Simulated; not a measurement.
## MgTe (F-43m): phonons and vibrational spectra

Wanted: phonon frequencies of MgTe (F-43m) and what follows from them.

Main program and level: unnamed code; DFT PBE+D3(BJ), scalar-relativistic, plane waves, PAW; PAW set soft_1.

Most raw output is cut from this account.

## (1) Set-up

It takes space group F-43m (No. 216, cubic). Conventional cell: a = 6.464 Å, b = 6.464 Å, c = 6.464 Å, α = 90.00°, β = 90.00°, γ = 90.00°. Nearest to Mg lie 4 Te at 2.80 Å. Nearest to Te lie 4 Mg at 2.80 Å. Farther neighbours and most contacts between anions are not listed.

As a file:

```cif
data_structure
_symmetry_space_group_name_H-M 'P 1'
_symmetry_Int_Tables_number 1
_cell_length_a 4.5707
_cell_length_b 4.5707
_cell_length_c 4.5707
_cell_angle_alpha 60.000
_cell_angle_beta 60.000
_cell_angle_gamma 60.000
_cell_volume 67.52
loop_
_atom_site_label
_atom_site_type_symbol
_atom_site_fract_x
_atom_site_fract_y
_atom_site_fract_z
_atom_site_occupancy
Mg1 Mg 0.00000 0.00000 0.00000 1
Te2 Te 0.75000 0.75000 0.75000 1
```

## (2) Bringing the structure to rest

The cell and atoms are relaxed, since residual forces and stress would shift the frequencies.

File input.yaml:

```yaml
crystal:
  lattice:
    - [0.0, 3.2319988239, 3.2319988239]
    - [3.2319988239, 0.0, 3.2319988239]
    - [3.2319988239, 3.2319988239, 0.0]
  atoms:
    - { symbol: Mg, position: [0.0, 0.0, 0.0] }
    - { symbol: Te, position: [0.75, 0.75, 0.75] }
kpoints:
  mp_grid: { grid: [8, 8, 8] }
hamiltonian:
  xc: pbe
  dispersion: d3bj
  pseudopotentials: { kind: paw, paw: { folder: soft_1 } }
scf:
  occupations: { method: gaussian, width: 0.02 }
output:
  forces: true
  stress: true
  eigenvalues: true
  write_density: true
  write_potential: true
  elf: true
  volumetric_format: npy
relax:
  adjacent_minimum: "off"
  f_tol: 0.005
  max_steps: 80
  cell: { stress_tol: 0.05 }
```

The run is started by

```
> dft run input.yaml --threads 4 --pin off --max-ram 10240MiB --backend cpu --events-out ev --progress --plain --runs-dir out
```

Elapsed: 3.5 s, on 4 threads of Arm Neoverse V2, shared host; peak memory 0.51 GiB.

Step by step:

| step | energy less that of the first step (eV) | largest force component (eV/Å) | pressure (GPa) | volume (Å³) |
| --- | --- | --- | --- | --- |
| 1 | 0.0000 | 0.0000 | -0.88 | 67.52 |
| 2 | -0.0044 | 0.0000 | 0.25 | 65.44 |
| 3 | -0.0047 | 0.0000 | -0.01 | 65.90 |
| 4* | -0.0046 | 0.0000 | -0.01 | 65.90 |

Relaxation steps marked * repeat the geometry before them on a plane-wave basis chosen anew for their cell, so energy and pressure can jump there.

The run keeps the 24 symmetry operations that it works with, so distortions that break them were not tested.

| conventional cell, symmetrised | before | after | change |
| --- | --- | --- | --- |
| a (Å) | 6.464 | 6.412 | -0.8 % |
| b (Å) | 6.464 | 6.412 | -0.8 % |
| c (Å) | 6.464 | 6.412 | -0.8 % |
| volume (Å³/atom) | 33.76 | 32.95 | -2.4 % |

The relaxed structure:

```xyz
2
Lattice="0.0000 3.2058 3.2058 3.2058 0.0000 3.2058 3.2058 3.2058 0.0000" Properties=species:S:1:pos:R:3 pbc="T T T"
Mg    0.0000    0.0000    0.0000
Te    4.8088    4.8088    4.8088
```

This step gave:

- pressure: -0.009467 GPa
- gap on the k-mesh: 2.528 eV
- volume per atom: 32.95 Å³
- direct gap on mesh: 2.528 eV

Valence density in the ac plane of a cell with a along [110], b along [-110] and c along [001] of the cube at fractional y = 0.000, with atoms of Mg and Te within 0.2 Å of it. It is the smooth field of the valence electrons, not physical close to the nuclei.

Ten steps, logarithmic in the rise over the least value, from '0' (0 e/Å³) to '9' (23 e/Å³), each cell a mean:
```
9610000000169830000000038
4200000000024300000000003
0000000000000000000000000
0000000000000000000000000
0000000000000000000000000
0000000000000000000000000
0000000000000000000000000
0000000000000000000000000
0000001000000000001100000
0000122210000000112211000
0001234321000001134431100
0012468642100001257752100
0012589842100001369963100
0012478642100011357753110
1112244421111111234432111
7411122211147621122221126
9710111110179941011110149
```
Columns run along a (9.1 Å), rows up along c (6.4 Å), edges of the conventional cell, whose origin can differ from the input's. Atoms in or near the plane, at fractional coordinates: Mg at (0.50, 0.00), Mg at (0.00, 0.00), Te at (0.75, 0.25), Te at (0.25, 0.25).

Electrostatic potential energy in the ac plane of a cell with a along [110], b along [-110] and c along [001] of the cube at fractional y = 0.000, with atoms of Mg and Te within 0.2 Å of it. With pseudopotentials it is smooth inside the atoms' cores, unlike the true potential.

Ten even steps from '_' (-47 eV) to '@' (10 eV), each cell a mean:
```
__..##%%@@@@@@@@@@%%**..____==%%@@@@@@@@@@@@%%==__
--**%%@@@@@@@@@@@@@@%%**--==##%%@@@@@@@@@@@@%%##==
%%%%@@@@@@@@@@@@@@@@@@%%%%%%%%@@@@@@@@@@@@@@@@%%%%
@@@@@@@@@@@@@@@@@@@@@@@@@@@@@@@@@@@@@@@@@@@@@@@@@@
@@@@@@@@@@@@@@@@@@@@@@@@@@@@@@@@@@@@@@@@@@@@@@@@@@
@@@@@@@@@@@@@@@@@@@@@@@@@@@@@@@@@@@@@@@@@@@@@@@@@@
@@@@@@@@@@@@@@@@@@@@@@@@@@@@@@@@@@@@@@@@@@@@@@@@@@
@@@@@@@@@@@@@@@@@@@@@@@@@@@@@@@@@@@@@@@@@@@@@@@@@@
@@@@@@@@@@@@@@@@@@@@@@@@@@@@@@@@@@@@@@@@@@@@@@@@@@
@@@@@@@@@@%%##%%@@@@@@@@@@@@@@@@@@%%####%%@@@@@@@@
@@@@@@%%**======**@@@@@@@@@@@@@@%%++====++%%@@@@@@
@@@@@@##==**%%++==##@@@@@@@@@@%%++==####==**%%@@@@
@@@@@@##--%%@@%%--##@@@@@@@@@@%%==++@@@@++++%%@@@@
%%@@@@##==**%%**==##@@@@%%@@@@%%++==%%##==**%%@@@@
**##%%%%**======**%%%%##**##%%%%##++====++%%%%%%##
..--##%%%%%%##%%%%%%##--__..**%%%%%%####%%%%%%**..
____**%%@@@@@@@@@@%%**______--%%@@@@@@@@@@@@%%--__
```
Columns run along a (9.1 Å; values clipped at the 3rd and 97th percentile), rows up along c (6.4 Å), edges of the conventional cell, whose origin can differ from the input's. Atoms in or near the plane, at fractional coordinates: Mg at (0.50, 0.00), Mg at (0.00, 0.00), Te at (0.75, 0.25), Te at (0.25, 0.25).

ELF in the ac plane of a cell with a along [110], b along [-110] and c along [001] of the cube at fractional y = 0.000, with atoms of Mg and Te within 0.2 Å of it. It is the smooth field of the valence electrons, not physical close to the nuclei.

Values, 9 rows by 16 columns, each cell a mean:
```
0.24 0.09 0.17 0.28 0.28 0.22 0.07 0.22 0.24 0.09 0.17 0.28 0.28 0.22 0.07 0.22
0.10 0.09 0.05 0.02 0.02 0.04 0.08 0.10 0.10 0.09 0.05 0.02 0.02 0.04 0.08 0.10
0.09 0.06 0.03 0.01 0.01 0.02 0.05 0.09 0.09 0.06 0.03 0.01 0.01 0.02 0.05 0.09
0.02 0.02 0.05 0.13 0.15 0.07 0.02 0.02 0.02 0.02 0.05 0.13 0.15 0.07 0.02 0.02
0.02 0.11 0.38 0.60 0.62 0.47 0.17 0.03 0.02 0.11 0.38 0.60 0.62 0.47 0.17 0.03
0.08 0.42 0.60 0.45 0.41 0.57 0.52 0.14 0.08 0.42 0.60 0.45 0.41 0.57 0.52 0.14
0.21 0.65 0.51 0.12 0.06 0.39 0.68 0.34 0.21 0.65 0.51 0.12 0.06 0.39 0.68 0.34
0.14 0.57 0.69 0.34 0.28 0.59 0.70 0.21 0.14 0.57 0.69 0.34 0.28 0.59 0.70 0.21
0.25 0.19 0.63 0.69 0.67 0.71 0.26 0.26 0.25 0.19 0.63 0.69 0.67 0.71 0.26 0.26
```
Columns run along a (9.1 Å), rows up along c (6.4 Å), edges of the conventional cell, whose origin can differ from the input's. Atoms in or near the plane, at fractional coordinates: Mg at (0.50, 0.00), Mg at (0.00, 0.00), Te at (0.75, 0.25), Te at (0.25, 0.25).

In this step the volume went from 33.76 to 32.95 Å³/atom.

## (3) Tight relaxation

Phonons need a cell at rest on their own settings, so the relaxation is repeated with tight tolerances on forces and stress on the k mesh and occupations of the first response run.

input.yaml, the sections that differ from step 2:

```yaml
crystal:
  lattice:
    - [0.0, 3.205848727, 3.205848727]
    - [3.205848727, 0.0, 3.205848727]
    - [3.205848727, 3.205848727, 0.0]
  atoms:
    - { symbol: Mg, position: [0.0, 0.0, 0.0] }
    - { symbol: Te, position: [0.75, 0.75, 0.75] }
scf:
  occupations: { method: fixed }
output:
  forces: true
  stress: true
  eigenvalues: true
relax:
  adjacent_minimum: "off"
  f_tol: 0.001
  max_steps: 60
  cell: { stress_tol: 0.01 }
# kpoints, hamiltonian: as in step 2
```

Run time: 1.9 s. Hardware: 4 threads; peak memory 0.51 GiB.

Little changed from the start: no atom moved by 0.005 Å and no cell edge by 0.1 %.

This step gave:

- pressure: -0.009466 GPa

The forces vanish by symmetry and the pressure is -0.009 GPa, within the tolerances set. The cell now holds 32.95 Å³/atom.

## (4) Modes at Γ

The zone centre comes first: it holds the modes that light can see, as far as symmetry allows. The response to a homogeneous field gives the Born charges and the dielectric tensor, and its change with displacement the Raman tensors.

input.yaml, the sections that differ from step 3:

```yaml
output:
  eigenvalues: true
phonons:
  method: dfpt
  dielectric: true
  rigid_motions: translations
  raman: true
# crystal, kpoints, hamiltonian, scf: as in step 3
# relax: removed
```

Run time: 75 s. Hardware: 4 threads; peak memory 1 GiB.

Numbers from this step:

```yaml
sum_rule_residual_before_enforcement: 6.44e-4 eV/Å²
miss_of_the_charge_sum_rule: 7.11e-4 e
estimated_error_of_the_dielectric_tensor: 0.01545
estimated_error_of_the_born_charges: 0.01716 e
point_group: -43m
highest_optical_mode_at_the_zone_centre_no_lo_to_term: 245.1 cm⁻¹
lowest_optical_zone_centre_mode: 245.1 cm⁻¹
mean_high_frequency_dielectric_constant: 5.518
largest_born_charge_third_of_the_trace: 1.899 e
mean_static_dielectric_constant: 7.713
top_of_the_zone_centre_spectrum_with_the_field: 289.8 cm⁻¹
```

Without the LO-TO term. Patterns of degenerate modes are one choice out of their space. The modes at Γ (shares of kinetic energy by element, %):

| mode | frequency (cm⁻¹) | symmetry | Mg % | Te % |
| --- | --- | --- | --- | --- |
| 1 | 0.0 | acoustic | 16 | 84 |
| 2 | 0.0 | acoustic | 16 | 84 |
| 3 | 0.0 | acoustic | 16 | 84 |
| 4 | 245.1 | T2 | 84 | 16 |
| 5 | 245.1 | T2 | 84 | 16 |
| 6 | 245.1 | T2 | 84 | 16 |

Displacements in mode 4 (245.1 cm⁻¹), the largest set to 1:
```
Mg1  0.00  1.00  0.00
Te2  0.00 -0.19  0.00
```

Optical modes at the zone centre, without and with the macroscopic field of the longitudinal modes; each column is sorted by frequency, so a row need not hold one and the same mode. Modes with and without the field, by row:

| rank among optical modes | no field (cm⁻¹) | q along (1, 0, 0) (cm⁻¹) |
| --- | --- | --- |
| 1 | 245.1 | 245.1 |
| 2 | 245.1 | 245.1 |
| 3 | 245.1 | 289.8 |

Born charge (rows field, columns displacement) (e), principal values of the symmetric part by kind of site:

| atom | atoms with these values | low | middle | high | mean |
| --- | --- | --- | --- | --- | --- |
| Mg1 | 1 | 1.90 | 1.90 | 1.90 | 1.90 |
| Te2 | 1 | -1.90 | -1.90 | -1.90 | -1.90 |

In full for Te2:

```
-1.90  0.00  0.00
 0.00 -1.90  0.00
 0.00  0.00 -1.90
```

High-frequency dielectric tensor:

```
5.52 0.00 0.00
0.00 5.52 0.00
0.00 0.00 5.52
```

Static dielectric tensor (ions relaxed, fixed cell):

```
7.71 0.00 0.00
0.00 7.71 0.00
0.00 0.00 7.71
```

Transverse modes. Infrared lines, with heights relative to the strongest:

| position (cm⁻¹) | label | relative intensity |
| --- | --- | --- |
| 245 | T2 | 100 |

Activity x (w_L - w)^4 (n + 1)/w, 532 nm, 300 K; modes without the macroscopic field alone. Lines of the Raman spectrum (strongest = 100):

| position (cm⁻¹) | label | relative intensity |
| --- | --- | --- |
| 245 | T2 | 100 |

Static second-order susceptibility (pm/V), twice the coefficient d of second-harmonic generation. Second order susceptibility, by row:

| field along | xx | yy | zz | yz | xz | xy |
| --- | --- | --- | --- | --- | --- | --- |
| x | 0 | 0 | 0 | -30.04 | 0 | 0 |
| y | 0 | 0 | 0 | 0 | -30.04 | 0 |
| z | 0 | 0 | 0 | 0 | 0 | -30.04 |

Before it was imposed, the acoustic sum rule was missed by 6.4e-4 eV/Å² and the charge sum rule by 7.1e-4 e. Small misses are needed for a sound result but don't prove that mesh and cutoff are converged. The lowest optical mode is real, 245 cm⁻¹.

## (5) The dispersion

Stability and thermal properties need the whole zone. Linear response on a 4×4×4 q mesh gives force constants as far as a supercell of that size would, and the tensors from the zone-centre run are typed in so that the long-range dipole term is interpolated apart.

input.yaml, the sections that differ from step 4:

```yaml
phonons:
  method: dfpt
  qmesh: [4, 4, 4]
  temperatures: { t_max: 1000, t_step: 50 }
  qpath:
    path:
      - [[0.0, 0.0, 0.0], [-0.5, -0.5, 0.0], [-0.375, -0.375, 0.25]]
      - [[-0.375, 0.0, 0.375], [0.0, 0.0, 0.0], [0.0, 0.0, 0.5], [-0.5, -0.25, 0.25], [-0.5, -0.5, 0.0]]
    npoints: 10
  non_analytic_term:
    high_frequency_dielectric_tensor: [[5.5175, 0.0, 0.0], [0.0, 5.5175, 0.0], [0.0, 0.0, 5.5175]]
    born_effective_charges:
      - { species: Mg, tensor: [[1.8989, 0.0, 0.0], [0.0, 1.8989, 0.0], [0.0, 0.0, 1.8989]] }
      - { species: Te, tensor: [[-1.8989, 0.0, 0.0], [0.0, -1.8989, 0.0], [0.0, 0.0, -1.8989]] }
    source: "zone-centre run at this cell"
# crystal, kpoints, hamiltonian, scf, output: as in step 4
```

Run time: 93 s. Hardware: 4 threads; peak memory 1.5 GiB.

Numbers from this step:

* sum-rule residual before enforcement: 8.59e-5 eV/Å²
* lowest frequency on the path: 0 cm⁻¹
* highest frequency on the path or at a solved wavevector: 289.8 cm⁻¹
* mean frequency: 159.5 cm⁻¹
* Debye temperature (second moment): 345 K
* logarithmic mean frequency: 124.1 cm⁻¹
* lowest mode on the q mesh (acoustic modes at Γ apart): 28.46 cm⁻¹
* zero-point energy per atom: 29.66 meV
* heat capacity at 300 K: 23.40 J/(mol atoms K)
* vibrational entropy at 300 K: 38.68 J/(mol atoms K)
* edges of the widest gap between branches, on path and mesh: 122.7, 235.9 cm⁻¹

Frequencies (cm⁻¹) solved at each irreducible wavevector; negative means imaginary. Frequencies by wavevector, by row:

| q in reciprocal lattice units | star | mode 1 | mode 2 | mode 3 | mode 4 | mode 5 | mode 6 |
| --- | --- | --- | --- | --- | --- | --- | --- |
| 0 0 0 | 1 | 0 | 0 | 0 | 245.1 | 245.1 | 245.1 |
| 0 0 0.25 | 8 | 28.5 | 28.5 | 82 | 242.8 | 242.8 | 282.5 |
| 0 0 -0.5 | 4 | 35 | 35 | 118.2 | 242.3 | 242.3 | 273.9 |
| 0 0.25 0.25 | 6 | 41.5 | 41.5 | 84.5 | 238.7 | 238.7 | 287.5 |
| 0 0.25 -0.5 | 24 | 45.7 | 65.2 | 112.1 | 238.1 | 240.6 | 270.9 |
| 0 0.25 -0.25 | 12 | 40.9 | 66 | 103 | 240.4 | 242.4 | 267.5 |
| 0 -0.5 -0.5 | 3 | 48.8 | 48.8 | 122.7 | 236 | 236 | 286.2 |
| 0.25 -0.5 -0.25 | 6 | 64 | 68.3 | 115.6 | 237.1 | 243.5 | 260.3 |

Interpolated from a 4×4×4 q mesh, with the LO-TO term (at Γ the limit along the path; where Γ stands inside the path, tables give the limit on arrival). Phonon branches along the path, in cm⁻¹:

| point | branch 1 | branch 2 | branch 3 | branch 4 | branch 5 | branch 6 |
| --- | --- | --- | --- | --- | --- | --- |
| Γ | 0 | 0 | 0 | 245 | 245 | 290 |
| halfway | 42 | 42 | 84 | 239 | 239 | 288 |
| X | 49 | 49 | 123 | 236 | 236 | 286 |
| halfway | 48 | 58 | 121 | 236 | 236 | 281 |
| U | 48 | 70 | 117 | 237 | 238 | 270 |
| jump to K | 48 | 70 | 117 | 237 | 238 | 270 |
| halfway | 33 | 55 | 86 | 242 | 245 | 275 |
| Γ | 0 | 0 | 0 | 245 | 245 | 290 |
| halfway | 28 | 28 | 82 | 243 | 243 | 282 |
| L | 35 | 35 | 118 | 242 | 242 | 274 |
| halfway | 47 | 63 | 114 | 238 | 243 | 265 |
| W | 64 | 68 | 116 | 237 | 244 | 260 |
| halfway | 56 | 59 | 120 | 237 | 238 | 275 |
| X | 49 | 49 | 123 | 236 | 236 | 286 |

Tetrahedra on a 20×20×20 mesh, mean over bins of 5 cm-1. Interpolated from a 4×4×4 q mesh. Table of phonon density of states by wavenumber; read off at these points:

| wavenumber (cm⁻¹) | phonon density of states (1/cm⁻¹/cell) |
| --- | --- |
| 2 | 8.0e-5 |
| 12 | 0.00196 |
| 22 | 0.00678 |
| 32 | 0.0194 |
| 42 | 0.0524 |
| 48 | 0.0737 |
| 52 | 0.0587 |
| 62 | 0.0399 |
| 72 | 0.0128 |
| 82 | 0.00558 |
| 92 | 0.00906 |
| 102 | 0.0164 |
| 112 | 0.0653 |
| 122 | 0.00369 |
| 132 | 0 |
| 142 | 0 |
| 152 | 0 |
| 162 | 0 |
| 172 | 0 |
| 182 | 0 |
| 192 | 0 |
| 202 | 0 |
| 212 | 0 |
| 222 | 0 |
| 232 | 0 |
| 242 | 0.224 |
| 252 | 0 |
| 262 | 0.0197 |
| 268 | 0.0576 |
| 272 | 0.0464 |
| 282 | 0.0286 |
| 292 | 0 |

(Continued in part 2 of 2.)

[Logs are printed without paths, hosts, clocks, repeated set-up lines and the standing remarks that a program may print on its own settings, such as how far it seeks lower states.]

[Hosts, paths, dates, database ids (printed as entryN), source tags and the programs' standing remarks are cut or masked in the printed files.]
